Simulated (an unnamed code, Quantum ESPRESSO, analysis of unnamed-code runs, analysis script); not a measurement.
**Where Te_O puts its levels in Li2O (Fm-3m) (Quantum ESPRESSO)**

At which Fermi levels does Te_O in Li2O (Fm-3m) change its charge? Model: a cell of 81 host atoms with 1 O taken out and 1 Te put in.

Method: Quantum ESPRESSO plane-wave DFT, PBEsol, GBRV 1.5 PBEsol potentials, in Quantum ESPRESSO 7.5.

### 1. Starting point

The cell holds 81 atoms: 54 Li, 26 O and 1 Te. Cell: a = 9.719 Å, b = 9.719 Å, c = 9.719 Å, α = 60.0°, β = 60.0°, γ = 60.0°. It derives from Li2O (space group Fm-3m). Nearest the centre at fractional (0.667, 0.333, 0.667): Te72 at 0.00 Å, Li31 at 1.98 Å, Li68 at 1.98 Å, Li44 at 1.98 Å, Li62 at 1.98 Å, Li58 at 1.98 Å, Li34 at 1.98 Å, Li40 at 1.98 Å.

Structure file:

```
CELL_PARAMETERS angstrom
0.00000 6.87259 6.87259
6.87259 0.00000 6.87259
6.87259 6.87259 0.00000
ATOMIC_POSITIONS crystal
Li 0.25000 0.25000 0.25000
Li 0.08333 0.08333 0.08333
O 0.00000 0.00000 0.00000
Li 0.25000 0.25000 0.58333
Li 0.08333 0.08333 0.41667
O 0.00000 0.00000 0.33333
Li 0.25000 0.25000 0.91667
Li 0.08333 0.08333 0.75000
O 0.00000 0.00000 0.66667
Li 0.25000 0.58333 0.25000
Li 0.08333 0.41667 0.08333
O 0.00000 0.33333 0.00000
Li 0.25000 0.58333 0.58333
Li 0.08333 0.41667 0.41667
O 0.00000 0.33333 0.33333
Li 0.25000 0.58333 0.91667
Li 0.08333 0.41667 0.75000
O 0.00000 0.33333 0.66667
Li 0.25000 0.91667 0.25000
Li 0.08333 0.75000 0.08333
O 0.00000 0.66667 0.00000
Li 0.25000 0.91667 0.58333
Li 0.08333 0.75000 0.41667
O 0.00000 0.66667 0.33333
Li 0.25000 0.91667 0.91667
Li 0.08333 0.75000 0.75000
O 0.00000 0.66667 0.66667
Li 0.58333 0.25000 0.25000
Li 0.41667 0.08333 0.08333
O 0.33333 0.00000 0.00000
Li 0.58333 0.25000 0.58333
Li 0.41667 0.08333 0.41667
O 0.33333 0.00000 0.33333
Li 0.58333 0.25000 0.91667
Li 0.41667 0.08333 0.75000
O 0.33333 0.00000 0.66667
Li 0.58333 0.58333 0.25000
Li 0.41667 0.41667 0.08333
O 0.33333 0.33333 0.00000
Li 0.58333 0.58333 0.58333
Li 0.41667 0.41667 0.41667
O 0.33333 0.33333 0.33333
Li 0.58333 0.58333 0.91667
Li 0.41667 0.41667 0.75000
O 0.33333 0.33333 0.66667
Li 0.58333 0.91667 0.25000
Li 0.41667 0.75000 0.08333
O 0.33333 0.66667 0.00000
Li 0.58333 0.91667 0.58333
Li 0.41667 0.75000 0.41667
O 0.33333 0.66667 0.33333
Li 0.58333 0.91667 0.91667
Li 0.41667 0.75000 0.75000
O 0.33333 0.66667 0.66667
Li 0.91667 0.25000 0.25000
Li 0.75000 0.08333 0.08333
O 0.66667 0.00000 0.00000
Li 0.91667 0.25000 0.58333
Li 0.75000 0.08333 0.41667
O 0.66667 0.00000 0.33333
Li 0.91667 0.25000 0.91667
Li 0.75000 0.08333 0.75000
O 0.66667 0.00000 0.66667
Li 0.91667 0.58333 0.25000
Li 0.75000 0.41667 0.08333
O 0.66667 0.33333 0.00000
Li 0.91667 0.58333 0.58333
Li 0.75000 0.41667 0.41667
O 0.66667 0.33333 0.33333
Li 0.91667 0.58333 0.91667
Li 0.75000 0.41667 0.75000
Te 0.66667 0.33333 0.66667
Li 0.91667 0.91667 0.25000
Li 0.75000 0.75000 0.08333
O 0.66667 0.66667 0.00000
Li 0.91667 0.91667 0.58333
Li 0.75000 0.75000 0.41667
O 0.66667 0.66667 0.33333
Li 0.91667 0.91667 0.91667
Li 0.75000 0.75000 0.75000
O 0.66667 0.66667 0.66667
```

Known beforehand: the electronic dielectric constant, 2.94, and the static one, 7.43, computed on the host (DFPT, PBEsol, ph.x of Quantum ESPRESSO).

The cell's shortest repeat is 9.7 Å.

### 2. Quantum ESPRESSO: the charge states

Each charge needs its own total energy at its own relaxed structure. Quantum ESPRESSO starts from the structures that the unnamed code relaxed in the same cell. A uniform background keeps charged cells neutral.

Method: Quantum ESPRESSO plane-wave DFT, PBEsol, GBRV 1.5 PBEsol potentials. One state in full; the table below says how the others differ.

Contents of pw.in:

```
&CONTROL
  calculation = 'relax'
  prefix = 'pwscf'
  outdir = './tmp'
  pseudo_dir = './pseudo'
  tprnfor = .true.
  disk_io = 'low'
  nstep = 70
  forc_conv_thr = 0.00078
  etot_conv_thr = 0.0001
/
&SYSTEM
  ibrav = 0
  nat = 81
  ntyp = 3
  ecutwfc = 40
  ecutrho = 324
  nbnd = 167
  occupations = 'fixed'
  nspin = 2
  starting_magnetization(1) = 0.1667
  starting_magnetization(2) = 0.0833
  starting_magnetization(3) = 0.0833
  tot_magnetization = 1
  tot_charge = -1
  nosym = .true.
/
&ELECTRONS
  conv_thr = 8d-08
  electron_maxstep = 100
  mixing_beta = 0.3
/
&IONS
  ion_dynamics = 'bfgs'
/
ATOMIC_SPECIES
Li     6.9400 li_pbesol_v1.4.uspp.F.UPF
O     15.9990 o_pbesol_v1.2.uspp.F.UPF
Te   127.6000 te_pbesol_v1.uspp.F.UPF
CELL_PARAMETERS angstrom
   0.0000000000    6.8725859232    6.8725859232
   6.8725859232    0.0000000000    6.8725859232
   6.8725859232    6.8725859232    0.0000000000
ATOMIC_POSITIONS crystal
Li     0.2491014469    0.2510786107    0.2492408263
Li     0.0843184090    0.0804995125    0.0845971627
[... 6 atom lines left out ...]
O      0.0090746838   -0.0089258115    0.6666447927
[... 5 atom lines left out ...]
O      0.0090589235    0.3336953130    0.3240267523
[... 15 atom lines left out ...]
Li     0.5672985012    0.2344928358    0.5673279361
[... 2 atom lines left out ...]
Li     0.5671679680    0.2346238267    0.9634335261
[... 5 atom lines left out ...]
Li     0.5673041320    0.6303213527    0.5675566266
[... 3 atom lines left out ...]
Li     0.3696466434    0.4327617313    0.7657903930
[... 12 atom lines left out ...]
O      0.6664117020   -0.0089841215    0.0093124891
Li     0.9630567380    0.2346791069    0.5675415151
[... 3 atom lines left out ...]
Li     0.7655714471    0.0369648482    0.7658050134
[... 5 atom lines left out ...]
Li     0.7656016451    0.4327423306    0.3700239112
[... 2 atom lines left out ...]
Li     0.7656524196    0.4328229374    0.7659226456
Te     0.6663587014    0.3336499062    0.6667378197
[... 8 atom lines left out ...]
O      0.6659445272    0.6771834553    0.6662335501
K_POINTS crystal
1
0.25 0.25 0.25 1.0
```

Contents of pp_potential.in:

```
&INPUTPP
  prefix = 'pwscf'
  outdir = './tmp'
  filplot = 'potential.dat'
  plot_num = 11
/
&PLOT
  nfile = 1
  filepp(1) = 'potential.dat'
  iflag = 3
  output_format = 6
  fileout = 'potential.cube'
/
```

Command:

```bash
$ OMP_NUM_THREADS=1 mpirun -n 4 pw.x -in pw.in > pw.out
$ OMP_NUM_THREADS=1 mpirun -n 4 pp.x -in pp_potential.in > pp_potential.out
```

What it wrote:

```text
[shortened: banners, details of potentials and solvers, and blank lines are left out]
     Message from routine setup:
     the system is metallic, specify occupations
     one sub-group per band group will be used
     scalapack distributed-memory algorithm (size of sub-group:  2*  2 procs)
     bravais-lattice index     =            0
     lattice parameter (alat)  =      18.3668  a.u.
     unit-cell volume          =    4381.1400 (a.u.)^3
     number of atoms/cell      =           81
     number of atomic types    =            3
     number of electrons       =       325.00 (up: 163.00, down: 162.00)
     number of Kohn-Sham states=          167
     kinetic-energy cutoff     =      40.0000  Ry
     charge density cutoff     =     324.0000  Ry
     scf convergence threshold =      8.0E-08
     mixing beta               =       0.3000
     number of iterations used =            8  plain     mixing
     energy convergence thresh.=      1.0E-04
     force convergence thresh. =      7.8E-04
     Exchange-correlation= SLA  PW   PSX  PSC
                           (   1   4  10   8   0   0   0)
     nstep                     =           70
     crystal axes: (cart. coord. in units of alat)
               a(1) = (   0.000000   0.707107   0.707107 )
               a(2) = (   0.707107   0.000000   0.707107 )
               a(3) = (   0.707107   0.707107   0.000000 )
     PseudoPot. # 1 for Li read from file:
     li_pbesol_v1.4.uspp.F.UPF
     Pseudo is Ultrasoft, Zval =  3.0
     PseudoPot. # 2 for O  read from file:
     o_pbesol_v1.2.uspp.F.UPF
     Pseudo is Ultrasoft + core correction, Zval =  6.0
[...]
Smooth grid:   149509 G-vectors     FFT dimensions: (  75,  75,  75)
     Generating pointlists ...
     new r_m :   0.0808 (alat units)  1.4847 (a.u.) for type    1
     new r_m :   0.0808 (alat units)  1.4847 (a.u.) for type    2
     new r_m :   0.0999 (alat units)  1.8352 (a.u.) for type    3
     starting charge     299.6561, renormalised to     325.0000
     Self-consistent Calculation
     iteration #  1     ecut=    40.00 Ry     beta= 0.30
     total energy              =   -1646.29288851 Ry
     estimated scf accuracy    <       3.71495194 Ry
     total magnetization       =     1.00 Bohr mag/cell
[...]
iteration # 16     ecut=    40.00 Ry     beta= 0.30
[...]
k = 0.1768 0.1768 0.1768 ( 18717 PWs)   bands (ev):
   -39.2548 -39.1999 -39.1781 -39.1778 -39.1445 -39.1408 -39.1407 -39.1325
[...]
k = 0.1768 0.1768 0.1768 ( 18717 PWs)   bands (ev):
   -39.2502 -39.1951 -39.1734 -39.1731 -39.1388 -39.1351 -39.1350 -39.1264
[...]
highest occupied, lowest unoccupied level (ev):     8.3974    8.5428
!    total energy              =   -1646.44851352 Ry
     estimated scf accuracy    <       0.00000003 Ry
[...]
total magnetization       =     1.00 Bohr mag/cell
     absolute magnetization    =     1.15 Bohr mag/cell
     convergence has been achieved in  16 iterations
     Forces acting on atoms (cartesian axes, Ry/au):
     atom    1 type  1   force =     0.00028134   -0.00000963    0.00025952
[...]
Total force =     0.003226     Total SCF correction =     0.000178
[...]
bfgs converged in   1 scf cycles and   0 bfgs steps
[...]
End of BFGS Geometry Optimization
     Final energy             =   -1646.4485135235 Ry
[...]
ATOMIC_POSITIONS (crystal)
Li               0.2491014469        0.2510786107        0.2492408263
[...]
JOB DONE.
```

The job ended after 3 min (4 MPI ranks of AMD EPYC 7R43, shared host; peak memory 1.8 GiB).

The runs, on 4 MPI ranks of AMD EPYC 7R43, shared host:

| charge | moment held (μB) | k-points | occupations | outcome | force calls | largest force component (eV/Å) | time |
| --- | --- | --- | --- | --- | --- | --- | --- |
| 0 | no spin | one point at (¼, ¼, ¼) | fixed | converged | 1 | 0.011 | 76 s |
| −1 | 1 | one point at (¼, ¼, ¼) | fixed | converged | 1 | 0.017 | 3 min |
| +1 | 1 | one point at (¼, ¼, ¼) | 0.01 eV wide | converged | 1 | 0.019 | 2.8 min |

### 3. Corrections and levels

A charged cell interacts with its periodic copies and the background. The energy of a point charge, screened by the host's static dielectric constant, removes the leading part. The potential at far atoms (Gaussian weight of 0.7 Å), less the host's and less the model's, gives a shift, which enters times the charge.

The host is the defect-free supercell at the same k-points; band edges come from the unit cell, dense mesh. Chemical potentials: Li (bcc), O (O2 molecule) and Te (trigonal tellurium), in the same program.

Quantum ESPRESSO, by state, in eV:

| charge | moment (μB) | energy over the host, electrons at the valence top | point-charge term | shift at far sites | its spread | correction |
| --- | --- | --- | --- | --- | --- | --- |
| 0 | 0 | 84.411 | 0.000 | 0.222 | 0.138 | 0.000 |
| −1 | 1 | 90.079 | 0.323 | 0.347 | 0.166 | -0.023 |
| +1 | 1 | 82.881 | 0.323 | 0.182 | 0.141 | 0.505 |

Potentials at atomic sites for charge −1, some of the atoms:

| atom | distance from the model charge, at the starting site (Å) | potential less the host's (eV) | point-charge model (eV) |
| --- | --- | --- | --- |
| Li62 | 2.352 | 0.741 | 0.213 |
| Li44 | 2.357 | 0.742 | 0.211 |
| O15 | 3.329 | 0.304 | 0.007 |
| O18 | 3.334 | 0.345 | 0.007 |
| Li5 | 3.840 | 0.132 | -0.052 |
| Li29 | 3.843 | 0.132 | -0.052 |
| Li52 | 3.844 | 0.142 | -0.052 |
| Li16 | 3.846 | 0.133 | -0.052 |
| Li7 | 3.847 | 0.143 | -0.052 |
| O3 | 4.608 | -0.103 | -0.110 |
| Li26 | 4.988 | 0.363 | -0.090 |
| Li1 | 4.990 | 0.363 | -0.090 |
| Li65 | 4.991 | 0.393 | -0.090 |
| O12 | 5.607 | 0.276 | -0.109 |
| Li32 | 5.940 | 0.395 | -0.113 |
| Li47 | 5.957 | -0.054 | -0.134 |

Levels between the charges obtained, the lowest state of each, in eV from the valence top:

| level | corrected | uncorrected |
| --- | --- | --- |
| (+1/0) | 1.024 | 1.530 |
| (0/−1) | 5.645 | 5.668 |

Limit set by the element alone; other compounds of these elements are not counted. Chemical potentials from the elements' reference states: Li 0.00 eV, O -5.64 eV, Te 0.00 eV. Formation energy by charge state (Li-rich; gap 4.89 eV):

| charge | at valence top (eV) | at conduction bottom (eV) | correction included (eV) |
| --- | --- | --- | --- |
| +1 | 0.96 | 5.85 | 0.51 |
| 0 | 1.99 | 1.99 | 0.00 |
| −1 | 7.63 | 2.74 | -0.02 |

(Fermi level (eV), lowest formation energy (eV)): (0.00, 0.96), (0.44, 1.41), (0.89, 1.85), (1.33, 1.99), (1.78, 1.99), (2.22, 1.99), (2.67, 1.99), (3.11, 1.99), (3.56, 1.99), (4.00, 1.99), (4.45, 1.99), (4.89, 1.99)

Limit set by the element alone; other compounds of these elements are not counted. Chemical potentials from the elements' reference states: O 0.00 eV, Li -2.82 eV, Te 0.00 eV. Formation energy by charge state (O-rich; gap 4.89 eV):

| charge | at valence top (eV) | at conduction bottom (eV) | correction included (eV) |
| --- | --- | --- | --- |
| +1 | 6.60 | 11.49 | 0.51 |
| 0 | 7.63 | 7.63 | 0.00 |
| −1 | 13.27 | 8.38 | -0.02 |

```json
{"Fermi level (eV)": "0.00", "lowest formation energy (eV)": "6.60"}
{"Fermi level (eV)": "0.44", "lowest formation energy (eV)": "7.05"}
{"Fermi level (eV)": "0.89", "lowest formation energy (eV)": "7.49"}
{"Fermi level (eV)": "1.33", "lowest formation energy (eV)": "7.63"}
{"Fermi level (eV)": "1.78", "lowest formation energy (eV)": "7.63"}
{"Fermi level (eV)": "2.22", "lowest formation energy (eV)": "7.63"}
{"Fermi level (eV)": "2.67", "lowest formation energy (eV)": "7.63"}
{"Fermi level (eV)": "3.11", "lowest formation energy (eV)": "7.63"}
{"Fermi level (eV)": "3.56", "lowest formation energy (eV)": "7.63"}
{"Fermi level (eV)": "4.00", "lowest formation energy (eV)": "7.63"}
{"Fermi level (eV)": "4.45", "lowest formation energy (eV)": "7.63"}
{"Fermi level (eV)": "4.89", "lowest formation energy (eV)": "7.63"}
```

### 4. What came out

```yaml
gap_of_the_host: 4.89 eV
level_plus_1_over_0: 1.02 eV above the valence top
formation_energy_at_charge_plus_1_fermi_level_at_the_valence_top_the_exchanged_atoms_from_their_elements: 6.60 eV
formation_energy_at_charge_0_fermi_level_at_the_valence_top_the_exchanged_atoms_from_their_elements: 7.63 eV
```

With Quantum ESPRESSO, Te_O has (+1/0) at 1.02 eV above the valence top, in a gap of 4.89 eV (charges −1 to +1 were run). The largest correction, 0.505 eV at charge +1, is 0.323 eV from the point charge and 0.182 eV from the shift. Of the steps between neighbouring charges, (0/−1) (5.64 eV) lies outside the gap. Where such a step puts a carrier into a host band, it costs more at these k-points than at the band edge (no band-filling term is applied), and its value means little; where the carrier stays bound, the too small gap or a large relaxation puts the step outside. At charge −1 the highest filled level, taken at these k-points, reaches the height of the host's conduction bottom or passes it, so a bound state there is at best a resonance with the band. The potential shift scatters over the far sites; times the charge that is up to 0.17 eV, a measure of how far the corrections hold. The foreign element is taken from its own standard phase; compounds that it forms with the host's elements would lower its chemical potential, for oxides and fluorides by several eV, and raise these energies as much. The elemental reference is the O2 molecule, taken at 0 K, with no correction of the binding and no zero-point energy. Limits: one k-point off the zone centre stands for the whole zone; the host was not tested for a distortion of lower energy; PBEsol makes the gap too small and tends to spread out bound carriers; spin–orbit coupling, which can matter with heavy atoms, is left out.

[Logs are printed without paths, hosts, clocks, repeated set-up lines and the standing remarks that a program may print on its own settings, such as how far it seeks lower states.]

[Hosts, paths, dates, database ids (printed as entryN), source tags and the programs' standing remarks are cut or masked in the printed files.]

[Where a table of states has a column of steps, it counts the stored structures, which are thinned; the runs took as many ionic steps or more.]

[For some hosts the program warned that the k-mesh of the response run may be too coarse for force constants and the static dielectric constant; such warnings are not shown here.]
